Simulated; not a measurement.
# Charge state 0 of Ni_Si in SiC (F-43m), part 2 of 2

How does the lattice of SiC (F-43m) respond to Ni_Si at charge 0, and which states lie at the filling edge? The model is a cell of 54 host atoms with 1 Si taken out and 1 Ni put in.

Plane-wave PAW DFT, r2SCAN; relaxation and single points of a defect supercell.

So far: Set-up; Relaxation, r2SCAN.

## Step 3: Single point

Level of this step: plane-wave PAW DFT, r2SCAN; single point of a neutral defect supercell on the structure relaxed with r2SCAN; PAW set soft_1.

This run also reports how far each state near the gap is spread, and the spin density at the nuclei.

Input file q0_M2.point/input.yaml:

```yaml
crystal:
  checkpoint: "../q0_M2.relax.run"
  host: checkpoint
basis:
  ecutwfc: 500
  xc_grid: 2
hamiltonian:
  xc: r2scan
  pseudopotentials: { kind: paw, paw: { folder: soft_1 } }
kpoints:
  mp_grid: { grid: [2, 2, 2], shift: [0.5, 0.5, 0.5] }
magnetization:
  spin_polarized: true
  initial_magnetization: 2
  spin_locking: { lock_magnetization: hard }
scf:
  occupations: { method: fixed }
  max_iter: 60
output:
  forces: true
  eigenvalues: true
  charged_corrections:
    epsilon: 7.06
    static_epsilon: 10.43
    defect_position: [0.333333, 0.666667, 0.666667]
  eigenstates: { localisation: true }
  populations: true
  efg: {}
  band_densities: [{ bands: [v1, v1] }, { bands: [c1, c1] }]
  write_density: true
  write_potential: true
  volumetric_format: npy
checkpoint:
  read: "../q0_M2.relax.run"
  write: "../q0_M2.point.run"
  compress: false
  write_wavefunctions: false
  write_every: 100000
```

The run is started by

```
dft run input.yaml --threads 4 --pin off --max-ram 7536MiB --backend cpu --events-out ev --progress --plain --runs-dir out
```

Numbers of over 12 decimals in the logs are rounded to 6 here.

Log:

```text
[...]
crystal.checkpoint: the structure is that of <dir>, a `relax` run, at its step 5: its result, under r2scan at a charge of 0 e; 54 atoms read, 0 with a starting moment; crystal.structure_sha256 for this input is
[...]
Crystal: 54 atoms, lattice volume = 558.142 Å³
Basis set: ecut = 500 eV, 14163 PW (Γ), exchange–correlation on 144×144×144 points (8 copies of the dense FFT grid, shifted against one another)
Bands: 170, of which v1, the nominal top of the filled ones, is band 115 counted from 1 (114 counted from 0)
Symmetry: 1 space group operations
[...]
k-points: 4 of 8 (time reversal used)
[...]
Stability of the state it starts from, as read at its close in the collinear treatment: not read, because the mixer in use, unlike msr1, does not test its closes by its own steps (another_mixer); its run was given moments
Starting moments: Σ|m| = 2 μB on 54 of 54 sites; this step starts from the density that it was given
[...]
SCF iter   1: F=—  HF=-29267.868264 eV  |F-HF|=—  |Δ(HF+E_count)|=         —  Δρ=1.72e-6 (↑1.72e-6 ↓1.50e-6)  dr2=3.97e-8  dr2_τ=3.21e-10  dr2_m=9.43e-10  M=2.000 μB ∫|m|=2.140 μB  β_m=1.20  ethr=5.47e-11  ⟨swp⟩=3.5  Hψ=3208  notcnv=0
[...]
SCF iter   2: F=-29267.868264 eV  HF=-29267.868264 eV  |F-HF|=1.10e-8  |Δ(HF+E_count)|=   1.22e-8  Δρ=1.29e-6 (↑1.23e-6 ↓1.29e-6)  dr2=2.28e-8  dr2_τ=1.64e-10  dr2_m=6.52e-10  M=2.000 μB ∫|m|=2.140 μB  ethr=1.73e-11  ⟨swp⟩=7.5  Hψ=6572  notcnv=0
SCF 1 converged in 2 iterations: F = -29267.868264 eV  dr2 = 2.28e-8
[...]
this state was not tested for a lower state beside it, because the mixer in use, unlike msr1, does not test its closes by its own steps (another_mixer; see scf.mixing.algorithm and scf.lower_state_search)
SCF converged after 2 iterations
Magnetization: 2.0000 μB (116.0000 up, 114.0000 down)
Absolute magnetization: 2.1418 μB (∫|ρ↑−ρ↓|, with the PAW one-centre terms)
[...]
Per-site moments (μB) at R_I (Å): [(0.000103893, 0.777820), (-0.00021801, 0.777891), (0.000197236, 0.777675), [... 51 left out ...]
Free energy (F): -29267.868264 eV
[...]
Internal energy: -29267.868264 eV  (E = F + TS)
E sigma→0 (E₀):  -29267.868264 eV
Fermi energy:    10.327268 (↑ 10.327268, ↓ 9.213189) eV
[...]
--- Forces (eV/Å), atoms counted from 1 ---
  atom   1  Si     0.00041622     0.00311122     0.00335366
  atom   2  C      0.00136936    -0.00057067    -0.00209772
  [... 2 atoms left out ...]
  atom   5  Si    -0.00573850     0.00915936    -0.00295011
  [... 12 atoms left out ...]
  atom  18  C      0.00522328    -0.01569127    -0.00593537
  [... 2 atoms left out ...]
  atom  21  Si     0.00002844     0.00346752    -0.00699965
  [... 1 atom left out ...]
  atom  23  Si     0.00270209    -0.00210903     0.00458254
  [... 1 atom left out ...]
  atom  25  Si    -0.00067380    -0.00633146     0.00400654
  [... 4 atoms left out ...]
  atom  30  C     -0.01226147     0.01022042    -0.00917488
  [... 3 atoms left out ...]
  atom  34  C     -0.00553401    -0.00948238     0.01693508
  atom  35  Ni     0.01533038     0.01299661     0.00632134
  atom  36  C     -0.00841377    -0.01138573     0.00053466
  [... 16 atoms left out ...]
  atom  53  Si    -0.00431869     0.00604255     0.00403183
  [... 1 atom left out ...]
  max |Σ_I F_I| component: 4.11e-3 eV/Å
--- PAW observables at the nuclei: V_zz in 10²¹ V/m², potentials from the cell's mean, atoms counted from 1 ---
  [... 8 lines on atoms farther from the defect left out ...]
  atom   5  Si V_zz =    +0.670879   η = 0.6778   by run symmetry: allowed
            electrostatic potential = -1361.567888 V   contact ρ = 12850.923540 e/Å³   contact ρ_s (e/Å³): all electrons +0.050546, valence +0.051542
  [... 24 lines on atoms farther from the defect left out ...]
  atom  18  C  V_zz =    +1.374477   η = 0.2932   by run symmetry: allowed
[...]
atom  21  Si V_zz =    +0.868701   η = 0.1799   by run symmetry: allowed
[...]
atom  23  Si V_zz =    -0.644659   η = 0.3961   by run symmetry: allowed
[...]
atom  25  Si V_zz =    +0.878719   η = 0.1480   by run symmetry: allowed
[...]
atom  30  C  V_zz =    +2.217886   η = 0.1211   by run symmetry: allowed
[...]
atom  34  C  V_zz =    +2.041390   η = 0.1445   by run symmetry: allowed
[...]
atom  35  Ni V_zz =    -5.629138   η = 0.6846   by run symmetry: allowed
[...]
atom  36  C  V_zz =    +0.360750   η = 0.3558   by run symmetry: allowed
[...]
atom  53  Si V_zz =    -0.693888   η = 0.2789   by run symmetry: allowed
[...]
--- Band table (eV; the first three rows and the last of 8) ---
[...]
[... further k-points left out ...]
--- Löwdin populations: 54 sites ---
  site symbol       q [e]    m [muB]
     0     Si      2.9454    -0.0002
     1      C      4.9693    -0.0003
  [... 2 atoms left out ...]
     4     Si      2.9649     0.0036
  [... 12 atoms left out ...]
    17      C      4.9271     0.1917
  [... 2 atoms left out ...]
    20     Si      2.9690     0.0062
  [... 1 atom left out ...]
    22     Si      2.9592    -0.0028
  [... 1 atom left out ...]
    24     Si      2.9683     0.0069
  [... 4 atoms left out ...]
    29      C      4.8883     0.0953
  [... 3 atoms left out ...]
    33      C      4.8971     0.1171
    34     Ni     17.0176     0.9838
    35      C      4.9818     0.3375
  [... 16 atoms left out ...]
    52     Si      2.9593    -0.0012
  [... 1 atom left out ...]
  spilling = 0.009782 (of n_electrons = 230.000000)
--- Band densities, each state counted as filled ---
  window                                       electrons  max residual (eV)  cut levels
  bands: [v1, v1]                    1.000000 + 1.000000             9.6e-5           0
  bands: [c1, c1]                    1.000000 + 1.000000             9.1e-5           0
```

The job ended after 59 s (4 threads of Arm Neoverse V1, shared host; peak memory 2.8 GiB; 3.8 min of CPU time).

States next to the filling edge at the first k-point, on the run's own zero (eigenstates.tsv). The participation number counts the atoms that a state is spread over, of 54; bands count from 0.

```tsv
spin	band	energy (eV)	occupation	participation	largest share on	share
down	108	8.638	1.00	30.8	Ni35	0.10
down	109	8.643	1.00	31.5	Ni35	0.09
down	110	8.921	1.00	14.2	Ni35	0.22
down	111	8.928	1.00	14.0	Ni35	0.22
down	112	9.212	1.00	34.5	C38	0.04
down	113	9.213	1.00	34.6	C38	0.04
down	114	10.932	0.00	4.7	Ni35	0.41
down	115	11.058	0.00	5.2	Ni35	0.38
down	116	11.148	0.00	5.1	Ni35	0.38
down	117	12.452	0.00	48.2	Si9	0.03
down	118	12.459	0.00	48.3	Si9	0.03
up	110	8.786	1.00	32.5	C36	0.07
up	111	8.790	1.00	31.8	C36	0.07
up	112	9.160	1.00	33.3	C10	0.05
up	113	9.166	1.00	33.3	C10	0.05
up	114	9.838	1.00	6.6	Ni35	0.26
up	115	10.327	1.00	7.5	C18	0.24
up	116	10.410	0.00	7.3	Ni35	0.23
up	117	12.409	0.00	48.7	Si9	0.03
up	118	12.425	0.00	48.5	Si9	0.03
up	119	12.427	0.00	48.5	Si9	0.03
up	120	13.195	0.00	46.8	Si19	0.04
```

Under r2SCAN at the first k-point of a 2×2×2 shifted mesh, the highest filled state is spin up, spread over 7 of 54 atoms, and the lowest empty one, 0.08 eV above it, is spin up, spread over 7 of 54 atoms.

Löwdin populations of the atoms near the centre, and their excess over far atoms of the same element, which can also hold differences between inequivalent host sites (the log counts sites from 0):

```tsv
atom	distance from the centre (Å)	electrons	excess
Ni35	0.01	17.018	-
C34	1.94	4.897	-0.067
C18	1.95	4.927	-0.037
C30	1.95	4.888	-0.075
C36	1.96	4.982	0.018
Si21	3.07	2.969	0.022
Si5	3.07	2.965	0.018
Si23	3.07	2.959	0.013
```

The largest moments in the atoms' spheres: Ni35 1.01, C36 0.16, C18 0.09, C34 0.05, C30 0.04, C54 0.03 μB.

Isotropic hyperfine couplings from the contact spin densities (Fermi contact term with core polarisation, no dipolar part), the largest:

```tsv
atom	isotope	distance from the centre (Å)	contact spin density (e/Å³)	A (MHz)
C36	13C	1.96	0.409	34.1
C18	13C	1.95	0.286	23.8
C34	13C	1.94	0.218	18.2
C30	13C	1.95	0.199	16.6
Ni35	61Ni	0.01	-0.553	16.4
C54	13C	4.75	0.158	13.2
C32	13C	4.74	0.150	12.5
C24	13C	4.75	0.147	12.3
C50	13C	4.75	0.121	10.1
C42	13C	4.75	0.114	9.5
```

Spin density in the ac plane at fractional y = 0.667, through the centre, with atoms of Si and Ni within 0.45 Å of it.

Values in e/Å³, 13 rows by 16 columns, each cell a mean:
```
0.0 0.0 0.0 0.0 0.0 0.0 0.0 0.0 0.0 0.0 0.0 0.0 0.0 0.0 0.0 0.0
0.0 0.0 0.0 0.0 0.0 0.0 0.0 0.0 0.0 0.0 0.0 0.0 0.0 0.0 0.0 0.0
0.0 0.0 0.0 0.0 0.1 0.0 0.0 0.0 0.0 0.0 0.0 0.0 0.0 0.0 0.0 0.0
0.0 0.0 0.0 0.0 0.4 1.0 0.1 0.0 0.0 0.0 0.0 0.0 0.0 0.0 0.0 0.0
0.0 0.0 0.0 0.0 0.4 2.0 0.6 0.1 0.0 0.0 0.0 0.0 0.0 0.0 0.0 0.0
0.0 0.0 0.0 0.0 0.0 0.1 0.1 0.0 0.0 0.0 0.0 0.0 0.0 0.0 0.0 0.0
0.0 0.0 0.0 0.0 0.0 0.0 0.0 0.0 0.0 0.0 0.0 0.0 0.0 0.0 0.0 0.0
0.0 0.0 0.0 0.0 0.0 0.0 0.0 0.0 0.0 0.0 0.0 0.0 0.0 0.0 0.0 0.0
0.0 0.0 0.0 0.0 0.0 0.0 0.0 0.0 0.0 0.0 0.0 0.0 0.0 0.0 0.0 0.0
0.0 0.0 0.0 0.0 0.0 0.0 0.0 0.0 0.0 0.0 0.0 0.0 0.0 0.0 0.0 0.0
0.0 0.0 0.0 0.0 0.0 0.0 0.0 0.0 0.0 0.0 0.0 0.0 0.0 0.0 0.0 0.0
0.0 0.0 0.0 0.0 0.0 0.0 0.0 0.0 0.0 0.0 0.0 0.0 0.0 0.0 0.0 0.0
0.0 0.0 0.0 0.0 0.0 0.0 0.0 0.0 0.0 0.0 0.0 0.0 0.0 0.0 0.0 0.0
```
Columns run along a (9.2 Å), rows up along c (9.2 Å). Atoms in or near the plane, at fractional coordinates: Si at (0.00, 0.00), Si at (0.00, 0.33), Si at (0.00, 0.67), Si at (0.33, 0.00), Si at (0.33, 0.33), Ni at (0.33, 0.67), Si at (0.67, 0.00), Si at (0.67, 0.33), Si at (0.67, 0.67).

Valence density in the ac plane at fractional y = 0.667, through the centre, with atoms of Si and Ni within 0.45 Å of it. It is the smooth field of the valence electrons, not physical close to the nuclei.

Ten steps, logarithmic in the rise over the least value, from '0' (0 e/Å³) to '9' (39 e/Å³), each cell a mean:
```
00000000000000000000000000
11100000111100000111000000
11110000011110000111100000
12210000012210000112210000
12221000012221100112221000
12222123321222110112222111
11221136762112110012222110
01111127995111110001111110
00000014896200000000000000
11100001354200000111000000
11110000112100000111100000
12211000011110000112210000
12221100012221000112221000
12222110112222110112222110
11222210012222210012222110
01111110001111110001111110
00000000000100000000000000
11100000111100000111000000
11110000111100000111100000
12211000012210000112210000
12221100112221100112221000
12222110112222110112222110
11222210011222110012222110
00111110001111110001111110
```
Columns run along a (9.2 Å), rows up along c (9.2 Å). Atoms in or near the plane, at fractional coordinates: Si at (0.00, 0.00), Si at (0.00, 0.33), Si at (0.00, 0.67), Si at (0.33, 0.00), Si at (0.33, 0.33), Ni at (0.33, 0.67), Si at (0.67, 0.00), Si at (0.67, 0.33), Si at (0.67, 0.67).

Electrostatic potential energy in the ac plane at fractional y = 0.667, through the centre, with atoms of Si and Ni within 0.45 Å of it. With pseudopotentials it is smooth inside the atoms' cores, unlike the true potential.

Ten even steps from '0' (-25 eV) to '9' (12 eV), each cell a mean:
```
31179972130489960220699840
10279997300489996101689984
76789999876789999866899999
98889999998899999987899999
97569988997578888886589888
57658853468667742477568633
03788834645888710126778500
61489955993699822622799603
31179984684499960320699840
10279997433489995201699984
76689999976799999766899998
98789999998899999987899999
97568988897679988886589888
57657852367557742477568633
13778720115778710126778500
51489840541689821622799603
41179972230489961220699840
10279997300489996201689984
76789999866789999866899998
98789999998899999987899999
97568988897579888886589888
57657852367557742477568632
03778720015778610026778500
60489840640699822622899604
```
Columns run along a (9.2 Å; values clipped at the 3rd and 97th percentile), rows up along c (9.2 Å). Atoms in or near the plane, at fractional coordinates: Si at (0.00, 0.00), Si at (0.00, 0.33), Si at (0.00, 0.67), Si at (0.33, 0.00), Si at (0.33, 0.33), Ni at (0.33, 0.67), Si at (0.67, 0.00), Si at (0.67, 0.33), Si at (0.67, 0.67).

From the caveats of place-levels on the r2SCAN run of this state at a 2×2×2 shifted mesh, each cut to its opening words:

- charge 0 (2 μB): filled levels lie above empty ones at the fixed electron count
- charge 0 (2 μB): flagged: stability check not made

## Step 4: Outcome

```json
{
  "charge": "0",
  "total moment": "2.00 μB, locked in the input",
  "energy gained in the first finished relaxation of this state as set up": "1.73 eV, from the randomly displaced start",
  "largest displacement from the ideal sites": "0.08 Å",
  "neighbours of Ni35": "C 1.95, C 1.95, C 1.95, C 1.95, Si 3.06, Si 3.07, Si 3.07, Si 3.07, Si 3.07, Si 3.07, Si 3.08, Si 3.08, Si 3.08, Si 3.09 Å",
  "move of Ni35 off its site": "0.02 Å",
  "highest filled state at the first k-point": "spin up, spread over 7 of 54 atoms",
  "lowest empty state at the first k-point": "0.08 eV above it, spin up, spread over 7 of 54 atoms",
  "largest moment in an atom's sphere": "1.01 μB on Ni35",
  "largest contact hyperfine coupling": "34 MHz (13C, C36)"
}
```

In words: At charge 0 the cell relaxes by 1.73 eV from its start (a figure that depends in part on that start) in its first finished relaxation; after the last one (r2SCAN) atoms stand up to 0.08 Å from the ideal sites; at the first k-point the highest filled state is spread over 7 of 54 atoms and the lowest empty one lies 0.08 eV above it. place-levels (r2SCAN) holds charge 0 at 2 μB (lowest) and 0 μB (0.11 eV over the lowest), and puts (+1/0) at 0.48 eV and (0/−1) at 1.29 eV above the valence top, with a gap of 1.71 eV. The energy fell by 1.728 eV from the randomly displaced start; against the sites as typed, C36 ends farthest off, by 0.08 Å, once the mean shift is taken out. Keep in mind: r2SCAN makes the gap too small and tends to spread out bound carriers.

[Logs are printed without paths, hosts, clocks, repeated set-up lines and the standing remarks that a program may print on its own settings, such as how far it seeks lower states.]

[Hosts, paths, dates, database ids (printed as entryN), source tags and the programs' standing remarks are cut or masked in the printed files.]

[A defect's name tells the site on which it was built; relaxed atoms can leave that site.]

[For some hosts the program warned that the k-mesh of the response run may be too coarse for force constants and the static dielectric constant; such warnings are not shown here.]
